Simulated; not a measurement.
# The substitutional impurity As_H in MgH2 (P4_2/mnm) at charge −1, part 2 of 2

How does the lattice of MgH2 (P4_2/mnm) respond to As_H at charge −1, and which states lie at the filling edge? The model is a cell of 96 host atoms with 1 H taken out and 1 As put in.

Plane-wave PAW DFT, PBE; relaxation and single points of a defect supercell at fixed charge in a uniform background.

So far: Set-up; Relaxation, PBE.

## 3. Single point on the relaxed structure

Level of this step: plane-wave PAW DFT, PBE; single point of a charged defect supercell on the structure relaxed with PBE.

The relaxed structure is kept and the sampling changed to a 2×2×2 shifted mesh. This run also reports how far each state near the gap is spread, and the spin density at the nuclei.

The sampling is now a 2×2×2 shifted mesh.

The input, qm1_M1.point/input.yaml:

```yaml
crystal:
  checkpoint: "../qm1_M1.relax.run"
  host: checkpoint
total_charge: -1
basis:
  ecutwfc: 420
  xc_grid: 2
hamiltonian:
  xc: pbe
kpoints:
  mp_grid: { grid: [2, 2, 2], shift: [0.5, 0.5, 0.5] }
magnetization:
  spin_polarized: true
  initial_magnetization: 1
  spin_locking: { lock_magnetization: hard }
scf:
  occupations: { method: fermi_dirac, width: 0.01 }
  max_iter: 100
output:
  forces: true
  eigenvalues: true
  charged_corrections:
    epsilon: [3.95, 3.95, 4.0]
    static_epsilon: [11.34, 11.34, 8.61]
    defect_position: [0.5, 0.5, 0.652214]
  eigenstates: { localisation: true }
  populations: true
  efg: {}
checkpoint:
  read: "../qm1_M1.relax.run"
  write: "../qm1_M1.point.run"
  compress: false
  write_wavefunctions: false
  write_every: 100000
```

Command:

```
> dft run input.yaml --threads 4 --pin off --max-ram 6594MiB --backend cpu --events-out ev --progress --plain --runs-dir out
```

Numbers of over 12 decimals in the logs are rounded to 6 here.

The program printed:

```text
[...]
crystal.checkpoint: the structure is that of <dir>, a `relax` run, at its step 16: its result, under pbe at a charge of -1 e; 96 atoms read, 0 with a starting moment; crystal.structure_sha256 for this input is
[...]
Crystal: 96 atoms, lattice volume = 983.289 Å³
Basis set: ecut = 420 eV, 19225 PW (Γ), exchange–correlation on 150×150×180 points (8 copies of the dense FFT grid, shifted against one another)
Bands: 296, of which v1, the nominal top of the filled ones, is band 200 counted from 1 (199 counted from 0)
Symmetry: 1 space group operations
[...]
k-points: 4 of 8 (time reversal used)
[...]
Stability of the state it starts from, as read at its close in the collinear treatment: not read negative (Ritz values of 1 − χ₀K, real part plus size of imaginary part, from 1.0 to 1.4, by its mixing steps under no symmetry); [...]
Starting moments: Σ|m| = 1 μB on 96 of 96 sites; this step starts from the density that it was given
[...]
iter 1 solved again at ethr=2.49e-6 eV; its pass at ethr=3.10e-3 eV (dr2=9.92e-3 eV) is discarded
[...]
SCF iter   7: F=-67427.492168 eV  HF=-67427.492168 eV  |F-HF|=6.69e-10  |Δ(HF+E_count)|=   2.26e-8  Δρ=2.19e-7 (↑2.17e-7 ↓2.19e-7)  dr2=1.95e-9  dr2_m=4.28e-11  M=1.000 μB ∫|m|=1.082 μB  ethr=6.84e-12  ⟨swp⟩=3.0  Hψ=4568  notcnv=0
SCF 1 converged in 7 iterations: F = -67427.492168 eV  dr2 = 1.95e-9
[...]
SCF converged after 7 iterations
[...]
Magnetization: 1.0000 μB (200.0000 up, 199.0000 down)
Absolute magnetization: 1.0782 μB (∫|ρ↑−ρ↓|, with the PAW one-centre terms)
[...]
Per-site moments (μB) at R_I (Å): [(0.000218311, 0.790015), (7.295230858787323e-5, 0.786237), (6.998315629907145e-5, 0.802609), [... 93 left out ...]
Free energy (F): -67427.492168 eV
[...]
Internal energy: -67427.492168 eV  (E = F + TS)
E sigma→0 (E₀):  -67427.492168 eV
Fermi energy:    4.443257 (↑ 5.050367, ↓ 4.210029) eV
[...]
--- Forces (eV/Å), atoms counted from 1 ---
  atom   1  Mg    -0.00308879    -0.00648880     0.01287938
  atom   2  Mg     0.01011451     0.01382904    -0.00123336
  [... 11 atoms left out ...]
  atom  14  Mg    -0.04447604    -0.00070351     0.02781640
  [... 9 atoms left out ...]
  atom  24  H     -0.00601563    -0.02740078     0.00106497
  [... 18 atoms left out ...]
  atom  43  H      0.01022644    -0.02295151     0.00049914
  atom  44  H      0.00939940    -0.02233991    -0.00072089
  [... 37 atoms left out ...]
  atom  82  H      0.00938747    -0.00334885    -0.00970410
  atom  83  H     -0.00605014    -0.02924452     0.00013539
  [... 1 atom left out ...]
  atom  85  Mg    -0.04669084     0.00093866    -0.02823255
  [... 1 atom left out ...]
  atom  87  Mg     0.00061753     0.04951071    -0.00218491
  [... 1 atom left out ...]
  atom  89  H      0.02024292    -0.00320788    -0.00050043
  [... 3 atoms left out ...]
  atom  93  As     0.01997419     0.03449768     0.00012228
  [... 3 atoms left out ...]
  max |Σ_I F_I| component: 1.62e-5 eV/Å
--- PAW observables at the nuclei: V_zz in 10²¹ V/m², potentials from the cell's mean, atoms counted from 1 ---
  [... 26 lines on atoms farther from the defect left out ...]
  atom  14  Mg V_zz =    -0.983613   η = 0.4920   by run symmetry: allowed
            electrostatic potential = -1097.524845 V   contact ρ = 7797.451551 e/Å³   contact ρ_s (e/Å³): all electrons +0.325954, valence +0.323197
  [... 18 lines on atoms farther from the defect left out ...]
  atom  24  H  V_zz =    -0.522187   η = 0.3899   by run symmetry: allowed
[...]
atom  43  H  V_zz =    -0.473586   η = 0.5672   by run symmetry: allowed
[...]
atom  44  H  V_zz =    -0.473960   η = 0.5672   by run symmetry: allowed
[...]
atom  82  H  V_zz =    -0.480327   η = 0.8089   by run symmetry: allowed
[...]
atom  83  H  V_zz =    -0.522074   η = 0.3890   by run symmetry: allowed
[...]
atom  85  Mg V_zz =    -0.982139   η = 0.4988   by run symmetry: allowed
[...]
atom  87  Mg V_zz =    -1.808841   η = 0.4333   by run symmetry: allowed
[...]
atom  89  H  V_zz =    -0.501416   η = 0.4977   by run symmetry: allowed
[...]
atom  93  As V_zz =   +30.400480   η = 0.1261   by run symmetry: allowed
[...]
F Makov-Payne    = n/a  (the rows are of the electrons' constant alone; dft place-levels tells what screens the charge)
[...]
--- Band table (eV; the first three rows and the last of 8) ---
[...]
[... further k-points left out ...]
--- Löwdin populations: 96 sites ---
  site symbol       q [e]    m [muB]
     0     Mg      8.5564     0.0009
     1     Mg      8.5386     0.0003
  [... 11 atoms left out ...]
    13     Mg      8.5651     0.0163
  [... 9 atoms left out ...]
    23      H      1.6785     0.0047
  [... 18 atoms left out ...]
    42      H      1.6788     0.0024
    43      H      1.6788     0.0025
  [... 37 atoms left out ...]
    81      H      1.6758     0.0027
    82      H      1.6787     0.0047
  [... 1 atom left out ...]
    84     Mg      8.5651     0.0166
  [... 1 atom left out ...]
    86     Mg      8.5586    -0.0006
  [... 1 atom left out ...]
    88      H      1.6759     0.0177
  [... 3 atoms left out ...]
    92     As     16.5555     0.4792
  [... 3 atoms left out ...]
  spilling = 0.006986 (of n_electrons = 399.000000)
```

Wall time 2.7 min (4 threads of Arm Neoverse V2, shared host); peak memory 5.7 GiB.

The column dr2 measures how far the density is from self-consistency, as an energy; F and HF (Harris–Foulkes) agree once it is small.

Under PBE at a 2×2×2 shifted mesh the largest force component on this structure is 0.07 eV/Å.

From eigenstates.tsv, first k-point; energies on the run's zero. The participation number counts the atoms that a state is spread over, of 96; bands count from 0.

```
spin  band  energy (eV)  occupation  participation  largest share on  share
down   193        1.831        1.00           36.4               H57   0.08
down   194        1.911        1.00           47.9               H71   0.05
down   195        2.026        1.00           33.8               H20   0.09
down   196        2.096        1.00           47.2               H79   0.06
down   197        3.354        1.00            7.2              As93   0.34
down   198        3.638        1.00            5.1              As93   0.43
down   199        4.778        0.00            6.5              As93   0.31
down   200        6.007        0.00           79.1              Mg50   0.02
down   201        6.314        0.00           78.4              Mg16   0.02
down   202        6.497        0.00           76.2               H77   0.02
down   203        6.789        0.00           83.0              Mg27   0.02
  up   194        1.895        1.00           46.9               H79   0.05
  up   195        2.015        1.00           32.5               H20   0.09
  up   196        2.082        1.00           48.8               H79   0.06
  up   197        3.246        1.00            7.5              As93   0.33
  up   198        3.521        1.00            5.2              As93   0.42
  up   199        4.064        1.00            5.9              As93   0.33
  up   200        5.990        0.00           78.6              Mg50   0.03
  up   201        6.307        0.00           78.6              Mg16   0.02
  up   202        6.486        0.00           76.9               H77   0.02
  up   203        6.774        0.00           82.4              Mg27   0.02
  up   204        6.847        0.00           72.1              Mg76   0.04
```

Under PBE at the first k-point of a 2×2×2 shifted mesh, the highest filled state is spin up, spread over 6 of 96 atoms, and the lowest empty one, 0.71 eV above it, is spin down, spread over 7 of 96 atoms.

Valence electrons by atom (Löwdin), nearest atoms first, with the excess over far atoms of the same element, which can also hold differences between inequivalent host sites (the log counts sites from 0):

```
atom  distance from the centre (Å)  electrons  excess
As93                          1.30     16.555       -
Mg85                          2.13      8.565   0.014
Mg14                          2.14      8.565   0.014
Mg87                          2.37      8.559   0.008
 H89                          2.57      1.676  -0.012
 H44                          2.68      1.679  -0.009
 H43                          2.68      1.679  -0.009
 H83                          2.69      1.679  -0.009
```

The largest moments in the atoms' spheres: H66 0.18, As93 0.14, H89 0.01, H96 0.01, H11 0.01, Mg85 0.01 μB.

Contact couplings A = (2/3) μ0 ge μB gN μN ρs / (2S h), for each element's most abundant magnetic isotope:

```
atom  isotope  distance from the centre (Å)  contact spin density (e/Å³)  A (MHz)
As93     75As                          1.30                         4.09    465.4
 H66       1H                          3.44                        0.599    396.8
 H89       1H                          2.57                       0.0378     25.1
 H96       1H                          5.61                       0.0240     15.9
 H11       1H                          5.61                       0.0235     15.6
Mg85     25Mg                          2.13                        0.332    -13.5
Mg14     25Mg                          2.14                        0.326    -13.2
 H83       1H                          2.69                       0.0158     10.5
 H24       1H                          2.70                       0.0157     10.4
 H58       1H                          4.48                      0.00974      6.5
```

From the caveats of place-levels on the PBE run of this state at a 2×2×2 shifted mesh, each cut to its opening words:

- charge −1 (1 μB): how wide its charge is, is not read beside other atoms or cores, and a band state would take no correction
- charge −1 (1 μB): its displacements don't fall off away from the defect: farther atoms stand 0.049 Å off the host's places

## 4. Outcome

```yaml
charge: −1
total_moment: 1.00 μB, locked in the input
energy_gained_in_the_first_finished_relaxation_of_this_state_as_set_up: 9.14 eV, from the randomly displaced start
largest_displacement_from_the_ideal_sites: 1.30 Å
neighbours_of_as93: H 2.14, Mg 2.46, Mg 2.57, Mg 2.59, Mg 2.59, Mg 2.89, Mg 2.89 Å
move_of_as93_off_its_site: 1.30 Å
highest_filled_state_at_the_first_k_point: spin up, spread over 6 of 96 atoms
lowest_empty_state_at_the_first_k_point: 0.71 eV above it, spin down, spread over 7 of 96 atoms
largest_contact_hyperfine_coupling: 465 MHz (75As, As93)
```

**Reading.** At charge −1 the cell relaxes by 9.14 eV from its start (a figure that depends in part on that start) in its first finished relaxation; after the last one (PBE) atoms stand up to 1.30 Å from the ideal sites; at the first k-point the highest filled state is spread over 6 of 96 atoms and the lowest empty one lies 0.71 eV above it. place-levels (PBE) holds charge −1 at 1 μB, and puts (0/−1) at 3.76 eV (no change of the lowest state) and (−1/−2) at 2.30 eV (no change of the lowest state) above the valence top, with a gap of 3.72 eV. The energy fell by 9.142 eV from the randomly displaced start; against the sites as typed, As93 ends farthest off, by 1.30 Å, once the mean shift is taken out. As93 ends 1.30 Å from where it was put, so the defect's name tells the start alone. Keep in mind: PBE makes the gap too small and tends to spread out bound carriers.

[Logs are printed without paths, hosts, clocks, repeated set-up lines and the standing remarks that a program may print on its own settings, such as how far it seeks lower states.]

[Hosts, paths, dates, database ids (printed as entryN), source tags and the programs' standing remarks are cut or masked in the printed files.]

[A defect's name tells the site on which it was built; relaxed atoms can leave that site.]

[For some hosts the program warned that the k-mesh of the response run may be too coarse for force constants and the static dielectric constant; such warnings are not shown here.]
